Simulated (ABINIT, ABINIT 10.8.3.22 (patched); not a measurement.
# How the form of the self-energy moves the gap of BP (P6_3mc)

Aim: compare treatments of exchange, screening and correlation for the gap of BP (P6_3mc).

Main program and level: ABINIT 10.8.3.22 (patched build); LDA and many-body steps on it, plane waves.

**1. Starting point**

It takes space group P6_3mc (No. 186, hexagonal). The conventional cell has a = 3.188 Å, b = 3.188 Å, c = 5.290 Å, α = 90.00°, β = 90.00°, γ = 120.00°. B has 4 P at 1.96 to 1.98 Å nearest. Nearest to P lie 4 B at 1.96 to 1.98 Å. Farther neighbours are not listed.

The cell and positions are those that the Materials Project relaxed with its own functionals (PBE, PBE+U or r2SCAN), kept fixed. This is not the form that BP usually takes at ambient conditions.

**2. Empty states on the mesh, 3×3×2 mesh, 61 bands**

This step: ABINIT 10.8.3.22 (patched build); DFT, LDA, plane waves, norm-conserving pseudopotentials.

The sums over transitions need many empty states on a uniform mesh; this step solves for them.

run.abi reads:

```
acell 3*1.0 Angstrom
rprim 
  3.188315636131 0.000000000018 0.000000000000
  -1.594157818081 2.761162336164 0.000000000000
  0.000000000000 0.000000000000 5.290073530000
ntypat 2
znucl 5 15
natom 4
typat 1 1 2 2
xred 
  0.666666666667 0.333333333333 0.500407340000
  0.333333333333 0.666666666667 0.000407340000
  0.666666666667 0.333333333333 0.874592660000
  0.333333333333 0.666666666667 0.374592660000
pp_dirpath "pseudos"
pseudos "B.upf, P.upf"
ecut 34
ngkpt 3 3 2
nshiftk 1
shiftk 0 0 0
kptopt 1
chksymbreak 0
iscf -2
irdden 1
istwfk *1
nband 61
nbdbuf 4
tolwfr 1e-09
nstep 60
prtvol 0
indata_prefix "in"
outdata_prefix "out"
tmpdata_prefix "tmp"
```

Command:

```sh
$ abinit run.abi > log
```

Numbers of over 12 decimals in the logs are rounded to 6 here.

The program printed:

```text
.Version 10.8.3.22 of ABINIT. v10.8.2 released Aug 2026.

 Symmetries : space group P6_3 m c (#186); Bravais hP (primitive hexag.)
[... echo of the input left out ...]
== DATASET  1 ==================================================================
-   mpi_nproc: 1, omp_nthreads: -1 (-1 if OMP is not activated)

--- !DatasetInfo
iteration_state: {dtset: 1, }
dimensions: {natom: 4, nkpt: 6, mband: 61, nsppol: 1, nspinor: 1, nspden: 1, mpw: 2994, }
cutoff_energies: {ecut:  34.0, pawecutdg:  -1.0, }
[...]
1.53774    1.53774    1.65910    1.65910    1.72045    1.72045    1.83988    1.83988
   1.87549    1.87637    1.97467    1.99807    1.99807    2.07131    2.07131    2.09222
   2.13332    2.13332    2.19532    2.19994    2.20024
 prteigrs : prtvol=0 or 1, do not print more k-points.

== END DATASET(S) ==============================================================
================================================================================

 -outvars: echo values of variables after computation  --------
            nband          61
             nkpt           6
          spgroup         186
 [... the other variables as echoed above ...]

 Calculation completed.
```

It took 21 s on 1 MPI rank of Arm Neoverse V2, shared host; peak memory 0.07 GiB.

Numbers from this step:

| Property | Result |
| --- | --- |
| gap | 0.9249 eV |
| k of the valence top | 0, 0, 0 |
| k of the conduction bottom | 0.3333, 0.3333, 0 |
| least direct gap | 2.730 eV |
| k points computed | 6 |
| lowest point of the top converged band, above the valence top | 45.82 eV |

On this mesh the gap is 0.925 eV.

The density comes from a self-consistent run that is not shown.

**3. Screening, 3×3×2 mesh, 57 bands, screening to 122.5 eV**

The RPA dielectric matrix is built and inverted for each q.

This step: RPA screening on LDA, plane waves, norm-conserving pseudopotentials.

Edit run.abi of step 2 so:

```diff
@@ -22,10 +22,11 @@
 chksymbreak 0
-iscf -2
-irdden 1
 istwfk *1
-nband 61
-nbdbuf 4
-tolwfr 1e-09
-nstep 60
-prtvol 0
+occopt 1
+irdwfk 1
+optdriver 3
+nband 57
+ecuteps 4.5
+inclvkb 2
+awtr 1
+symchi 1
 indata_prefix "in"
```

Command:

```sh
$ abinit run.abi > log
```

The program printed:

```text
.Version 10.8.3.22 of ABINIT. v10.8.2 released Aug 2026.

 Symmetries : space group P6_3 m c (#186); Bravais hP (primitive hexag.)
[... echo of the input left out ...]
== DATASET  1 ==================================================================
-   mpi_nproc: 1, omp_nthreads: -1 (-1 if OMP is not activated)

--- !DatasetInfo
iteration_state: {dtset: 1, }
dimensions: {natom: 4, nkpt: 6, mband: 57, nsppol: 1, nspinor: 1, nspden: 1, mpw: 2994, }
cutoff_energies: {ecut:  34.0, pawecutdg:  -1.0, }
electrons: {nelect:   1.60000000E+01, charge:   0.00000000E+00, occopt:   1.00000000E+00, tsmear:   1.00000000E-02, }

 SCREENING: Calculation of the susceptibility and dielectric matrices

 Based on a program developped by R.W. Godby, V. Olevano, G. Onida, and L. Reining.
 Incorporated in ABINIT by V. Olevano, G.-M. Rignanese, and M. Torrent.
.Using double precision arithmetic ; gwpc =  8

[... cell and pseudopotentials left out ...]
--------------------------------------------------------------------------------

 ==== K-mesh for the wavefunctions ====
 Number of points in the irreducible wedge :     6
[... list of points left out ...]
 Together with 12 symmetry operations and time-reversal symmetry
 yields    18 points in the full Brillouin Zone.

 ==== Q-mesh for the screening function ====
 Number of points in the irreducible wedge :     6
[... list of points left out ...]
 Together with 12 symmetry operations and time-reversal symmetry
 yields    18 points in the full Brillouin Zone.

 setmesh: FFT mesh size selected  =    20x   20x   36
          total number of points  =        14400

 vcoul_init : cutoff-mode = AUXILIARY_FUNCTION
 q-points for optical limit:   1
     1)      0.000010    0.000020    0.000030

- screening: taking advantage of time-reversal symmetry
- Maximum band index for partially occupied states nbvw = 8
- Remaining bands to be divided among processors   nbcw = 49
- Number of bands treated by each node ~49

 Number of electrons calculated from density =   16.0000; Expected =   16.0000
 average of density, n =  0.050911
 r_s =    1.6738
 omega_plasma =   21.7651 [eV]

 calculating chi0 at frequencies [eV] :
  1    0.000000E+00    0.000000E+00
  2    0.000000E+00    2.176506E+01

--------------------------------------------------------------------------------
  q-point number  1        q = ( 0.000000, 0.000000, 0.000000) [r.l.u.]
--------------------------------------------------------------------------------
[... chi0 elements left out ...]
 For q-point:  0.000010 0.000020 0.000030
  dielectric constant =  12.9286
  dielectric constant without local fields =  14.2844

  Average fulfillment of the sum rule on Im[epsilon] for q-point    1 :     69.45  [%]
[... wings left out ...]
  q-point number  2        q = ( 0.333333, 0.000000, 0.000000) [r.l.u.]
--------------------------------------------------------------------------------
[... chi0 elements left out ...]
  Average fulfillment of the sum rule on Im[epsilon] for q-point    2 :     76.50  [%]

 [... 4 further q-points ...]
```

It took 7.9 s on 1 MPI rank; peak memory 0.15 GiB.

Numbers from this step:

* ε∞ with local fields, on this mesh, along the program's q direction: 12.93
* the same without local fields: 14.28
* plasma frequency: 21.77 eV
* plane waves in the screening matrix: 135

Local fields lower ε∞ by 9 %. On a Γ-centred mesh this coarse the value itself is usually too large, while a short band sum pulls it down.

**4. G0W0, Godby-Needs plasmon pole**

The self-energy is evaluated for the states that the input lists, and the levels follow from it, in one-shot runs by the linearised quasiparticle equation.

This step: G0W0 on LDA, plane waves, norm-conserving pseudopotentials.

Edit run.abi of step 3 so:

```diff
@@ -25,8 +25,17 @@
 irdwfk 1
-optdriver 3
+optdriver 4
 nband 57
+gwcalctyp 0
+ecutsigx 34
+symsigma 1
+nkptgw 2
+kptgw 
+  0.0000000000 0.0000000000 0.0000000000
+  0.3333333333 0.3333333333 0.0000000000
+bdgw 
+  7 10
+  6 11
 ecuteps 4.5
-inclvkb 2
-awtr 1
-symchi 1
+irdscr 1
+ppmodel 1
 indata_prefix "in"
```

Command:

```sh
$ abinit run.abi > log
```

The program printed:

```text
.Version 10.8.3.22 of ABINIT. v10.8.2 released Aug 2026.

 Symmetries : space group P6_3 m c (#186); Bravais hP (primitive hexag.)
[... echo of the input left out ...]
== DATASET  1 ==================================================================
-   mpi_nproc: 1, omp_nthreads: -1 (-1 if OMP is not activated)

--- !DatasetInfo
iteration_state: {dtset: 1, }
dimensions: {natom: 4, nkpt: 6, mband: 57, nsppol: 1, nspinor: 1, nspden: 1, mpw: 2994, }
cutoff_energies: {ecut:  34.0, pawecutdg:  -1.0, }
electrons: {nelect:   1.60000000E+01, charge:   0.00000000E+00, occopt:   1.00000000E+00, tsmear:   1.00000000E-02, }

 SIGMA: Calculation of the GW corrections

 Based on a program developped by R.W. Godby, V. Olevano, G. Onida, and L. Reining.
 Incorporated in ABINIT by V. Olevano, G.-M. Rignanese, and M. Torrent.
.Using double precision arithmetic ; gwpc =  8

[... cell and pseudopotentials left out ...]
--------------------------------------------------------------------------------

 ==== K-mesh for the wavefunctions ====
 Number of points in the irreducible wedge :     6
[... list of points left out ...]
 Together with 12 symmetry operations and time-reversal symmetry
 yields    18 points in the full Brillouin Zone.

 ==== Q-mesh for screening function ====
 Number of points in the irreducible wedge :     6
[... list of points left out ...]
 Together with 12 symmetry operations and time-reversal symmetry
 yields    18 points in the full Brillouin Zone.

 vcoul_init : cutoff-mode = AUXILIARY_FUNCTION
 q-points for optical limit:   1
     1)      0.000010    0.000020    0.000030
 setmesh: FFT mesh size selected  =    27x   27x   54
          total number of points  =        39366

 Number of electrons calculated from density =   16.0000; Expected =   16.0000
 average of density, n =  0.050911
 r_s =    1.6738
 omega_plasma =   21.7651 [eV]

 === KS Band Gaps ===
  >>>> For spin  1
   Minimum direct gap =   2.7295 [eV], located at k-point      :   0.0000  0.0000  0.0000
   Fundamental gap    =   0.9250 [eV], Top of valence bands at :   0.0000  0.0000  0.0000
                                       Bottom of conduction at :   0.3333  0.3333  0.0000
 SIGMA fundamental parameters:
 PLASMON POLE MODEL  1
 number of plane-waves for SigmaX                 2973
 number of plane-waves for SigmaC and W            135
 number of plane-waves for wavefunctions          2973
 number of bands                                    57
 number of independent spin polarizations            1
 number of spinorial components                      1
 number of k-points in IBZ                           6
 number of q-points in IBZ                           6
 number of symmetry operations                      12
 number of k-points in BZ                           18
 number of q-points in BZ                           18
 number of frequencies for dSigma/dE                 9
 frequency step for dSigma/dE [eV]                0.25
 number of omega for Sigma on real axis              0
 max omega for Sigma on real axis  [eV]           0.00
 zcut for avoiding poles [eV]                     0.10

 EPSILON^-1 parameters (SCR file):
 dimension of the eps^-1 matrix on file            135
 dimension of the eps^-1 matrix used               135
 number of plane-waves for wavefunctions          2973
 number of bands                                    57
 number of q-points in IBZ                           6
 number of frequencies                               2
 number of real frequencies                          1
 number of imag frequencies                          1

 matrix elements of self-energy operator (all in [eV])

 Perturbative Calculation

--- !SelfEnergy_ee
iteration_state: {dtset: 1, }
kpoint     : [   0.000,    0.000,    0.000, ]
spin       : 1
KS_gap     :    2.730
QP_gap     :    3.545
Delta_QP_KS:    0.815
data: !SigmaeeData |
     Band     E0 <VxcDFT>   SigX SigC(E0)      Z dSigC/dE  Sig(E)    E-E0       E
        7   7.603 -13.385 -15.355   1.912   0.796  -0.255 -13.431  -0.046   7.557
        8   7.603 -13.385 -15.355   1.912   0.796  -0.255 -13.431  -0.046   7.557
        9  10.332 -11.841  -6.800  -4.079   0.800  -0.250 -11.071   0.770  11.102
       10  10.332 -11.841  -6.800  -4.079   0.800  -0.250 -11.071   0.770  11.102

--- !SelfEnergy_ee
iteration_state: {dtset: 1, }
kpoint     : [   0.333,    0.333,    0.000, ]
spin       : 1
KS_gap     :    5.738
QP_gap     :    6.631
Delta_QP_KS:    0.893
data: !SigmaeeData |
     Band     E0 <VxcDFT>   SigX SigC(E0)      Z dSigC/dE  Sig(E)    E-E0       E
        6   2.580 -12.132 -15.354   2.971   0.781  -0.280 -12.328  -0.196   2.384
        7   2.580 -12.132 -15.354   2.971   0.781  -0.280 -12.328  -0.196   2.384
        8   2.790 -12.129 -15.324   2.890   0.781  -0.280 -12.367  -0.238   2.551
        9   8.528 -10.277  -5.701  -3.775   0.818  -0.223  -9.622   0.655   9.183
       10  14.875 -12.471  -5.829  -5.359   0.776  -0.289 -11.476   0.995  15.871
       11  14.875 -12.471  -5.829  -5.359   0.776  -0.289 -11.476   0.995  15.871

== END DATASET(S) ==============================================================
================================================================================

 -outvars: echo values of variables after computation  --------
           etotal      0.0000000000E+00
            nband          57
             nkpt           6
          spgroup         186
 [... the other variables as echoed above ...]

 Calculation completed.
```

It took 5 s on 1 MPI rank; peak memory 0.15 GiB.

Numbers from this step:

| Property | Result |
| --- | --- |
| G0W0 gap on the points computed | 1.626 eV |
| starting gap on the mesh | 0.9249 eV |
| k of the valence top | 0, 0, 0 |
| k of the conduction bottom | 0.3333, 0.3333, 0 |
| Z at the valence top | 0.796 |
| Z at the conduction bottom | 0.818 |
| least direct G0W0 gap on the computed points | 3.545 eV |

The gap on the mesh goes from 0.92 eV to 1.63 eV, a correction of +0.70 eV.

**5. G0W0, Hybertsen-Louie plasmon pole**

Edit run.abi of step 4 so:

```diff
@@ -39,3 +39,3 @@
 irdscr 1
-ppmodel 1
+ppmodel 2
 indata_prefix "in"
```

Command:

```sh
$ abinit run.abi > log
```

The program printed:

```text
.Version 10.8.3.22 of ABINIT. v10.8.2 released Aug 2026.

 Symmetries : space group P6_3 m c (#186); Bravais hP (primitive hexag.)
[... echo of the input left out ...]
== DATASET  1 ==================================================================
-   mpi_nproc: 1, omp_nthreads: -1 (-1 if OMP is not activated)

--- !DatasetInfo
iteration_state: {dtset: 1, }
dimensions: {natom: 4, nkpt: 6, mband: 57, nsppol: 1, nspinor: 1, nspden: 1, mpw: 2994, }
cutoff_energies: {ecut:  34.0, pawecutdg:  -1.0, }
electrons: {nelect:   1.60000000E+01, charge:   0.00000000E+00, occopt:   1.00000000E+00, tsmear:   1.00000000E-02, }

 SIGMA: Calculation of the GW corrections

 Based on a program developped by R.W. Godby, V. Olevano, G. Onida, and L. Reining.
 Incorporated in ABINIT by V. Olevano, G.-M. Rignanese, and M. Torrent.
.Using double precision arithmetic ; gwpc =  8

[... cell and pseudopotentials left out ...]
--------------------------------------------------------------------------------

 ==== K-mesh for the wavefunctions ====
 Number of points in the irreducible wedge :     6
[... list of points left out ...]
 Together with 12 symmetry operations and time-reversal symmetry
 yields    18 points in the full Brillouin Zone.

 ==== Q-mesh for screening function ====
 Number of points in the irreducible wedge :     6
[... list of points left out ...]
 Together with 12 symmetry operations and time-reversal symmetry
 yields    18 points in the full Brillouin Zone.

 vcoul_init : cutoff-mode = AUXILIARY_FUNCTION
 q-points for optical limit:   1
     1)      0.000010    0.000020    0.000030
 setmesh: FFT mesh size selected  =    27x   27x   54
          total number of points  =        39366

 Number of electrons calculated from density =   16.0000; Expected =   16.0000
[...]
number of omega for Sigma on real axis              0
 max omega for Sigma on real axis  [eV]           0.00
 zcut for avoiding poles [eV]                     0.10

 EPSILON^-1 parameters (SCR file):
 dimension of the eps^-1 matrix on file            135
 dimension of the eps^-1 matrix used               135
 number of plane-waves for wavefunctions          2973
 number of bands                                    57
 number of q-points in IBZ                           6
 number of frequencies                               2
 number of real frequencies                          1
 number of imag frequencies                          1

 matrix elements of self-energy operator (all in [eV])

 Perturbative Calculation

--- !SelfEnergy_ee
iteration_state: {dtset: 1, }
kpoint     : [   0.000,    0.000,    0.000, ]
spin       : 1
KS_gap     :    2.730
QP_gap     :    3.572
Delta_QP_KS:    0.842
data: !SigmaeeData |
     Band     E0 <VxcDFT>   SigX SigC(E0)      Z dSigC/dE  Sig(E)    E-E0       E
        7   7.603 -13.385 -15.355   1.743   0.813  -0.230 -13.569  -0.184   7.419
        8   7.603 -13.385 -15.355   1.743   0.813  -0.230 -13.569  -0.184   7.419
        9  10.332 -11.841  -6.800  -4.235   0.817  -0.224 -11.182   0.658  10.991
[...]
--- !SelfEnergy_ee
iteration_state: {dtset: 1, }
kpoint     : [   0.333,    0.333,    0.000, ]
spin       : 1
KS_gap     :    5.738
QP_gap     :    6.713
Delta_QP_KS:    0.975
data: !SigmaeeData |
     Band     E0 <VxcDFT>   SigX SigC(E0)      Z dSigC/dE  Sig(E)    E-E0       E
[...]
10  14.875 -12.471  -5.829  -5.382   0.804  -0.243 -11.458   1.013  15.889
       11  14.875 -12.471  -5.829  -5.382   0.804  -0.243 -11.458   1.013  15.889

== END DATASET(S) ==============================================================
================================================================================

 -outvars: echo values of variables after computation  --------
           etotal      0.0000000000E+00
            nband          57
             nkpt           6
          spgroup         186
 [... the other variables as echoed above ...]

 Calculation completed.
```

Run time: 4.8 s. Hardware: 1 MPI rank; peak memory 0.15 GiB.

Numbers from this step:

```yaml
g0w0_gap_on_the_points_computed: 1.617 eV
starting_gap_on_the_mesh: 0.9249 eV
k_of_the_valence_top: 0, 0, 0
k_of_the_conduction_bottom: 0.3333, 0.3333, 0
z_at_the_valence_top: 0.813
z_at_the_conduction_bottom: 0.83
least_direct_g0w0_gap_on_the_computed_points: 3.572 eV
```

Against G0W0 in ABINIT (3×3×2 mesh, 57 bands, screening to 122.5 eV, Godby-Needs plasmon pole), the gap moves by −0.009 eV.

**6. G0W0, von der Linden-Horsch plasmon pole**

Edit run.abi of step 5 so:

```diff
@@ -39,3 +39,3 @@
 irdscr 1
-ppmodel 2
+ppmodel 3
 indata_prefix "in"
```

Command:

```sh
$ abinit run.abi > log
```

The program printed:

```text
.Version 10.8.3.22 of ABINIT. v10.8.2 released Aug 2026.

 Symmetries : space group P6_3 m c (#186); Bravais hP (primitive hexag.)
[... echo of the input left out ...]
== DATASET  1 ==================================================================
-   mpi_nproc: 1, omp_nthreads: -1 (-1 if OMP is not activated)

--- !DatasetInfo
iteration_state: {dtset: 1, }
dimensions: {natom: 4, nkpt: 6, mband: 57, nsppol: 1, nspinor: 1, nspden: 1, mpw: 2994, }
cutoff_energies: {ecut:  34.0, pawecutdg:  -1.0, }
[...]
Band     E0 <VxcDFT>   SigX SigC(E0)      Z dSigC/dE  Sig(E)    E-E0       E
[...]
10  14.875 -12.471  -5.829  -5.430   0.804  -0.244 -11.496   0.975  15.850
       11  14.875 -12.471  -5.829  -5.430   0.804  -0.244 -11.496   0.975  15.850

== END DATASET(S) ==============================================================
================================================================================

 -outvars: echo values of variables after computation  --------
           etotal      0.0000000000E+00
            nband          57
             nkpt           6
          spgroup         186
 [... the other variables as echoed above ...]

 Calculation completed.
```

Elapsed: 3 s, on 1 MPI rank; peak memory 0.16 GiB.

This step gave:

```yaml
g0w0_gap_on_the_points_computed: 1.584 eV
starting_gap_on_the_mesh: 0.9249 eV
k_of_the_valence_top: 0, 0, 0
k_of_the_conduction_bottom: 0.3333, 0.3333, 0
least_direct_g0w0_gap_on_the_computed_points: 3.568 eV
```

Against G0W0 in ABINIT (3×3×2 mesh, 57 bands, screening to 122.5 eV, Godby-Needs plasmon pole), the gap moves by −0.042 eV.

(Continued in part 2 of 3.)

[Paths, hosts, dates, memory and timing lines, banners, echoed tables and standing remarks are left out of the program output.]

[Logs are printed without paths, hosts, clocks, repeated set-up lines and the standing remarks that a program may print on its own settings, such as how far it seeks lower states.]

[Runs of the session that timed out or met a known fault of the program may be left out.]

[Hosts, paths, dates, database ids (printed as entryN), source tags and the programs' standing remarks are cut or masked in the printed files.]

[G0W0 gaps are taken among the corrected bands and points alone; a level outside them can change the order at an edge.]

[Where the unnamed code stands beside ABINIT at settings called matched, ABINIT's density can come from a denser mesh and the files from another edition; pairs whose starting gaps differed by over 0.03 eV were left out, so agreement reads better than it is.]
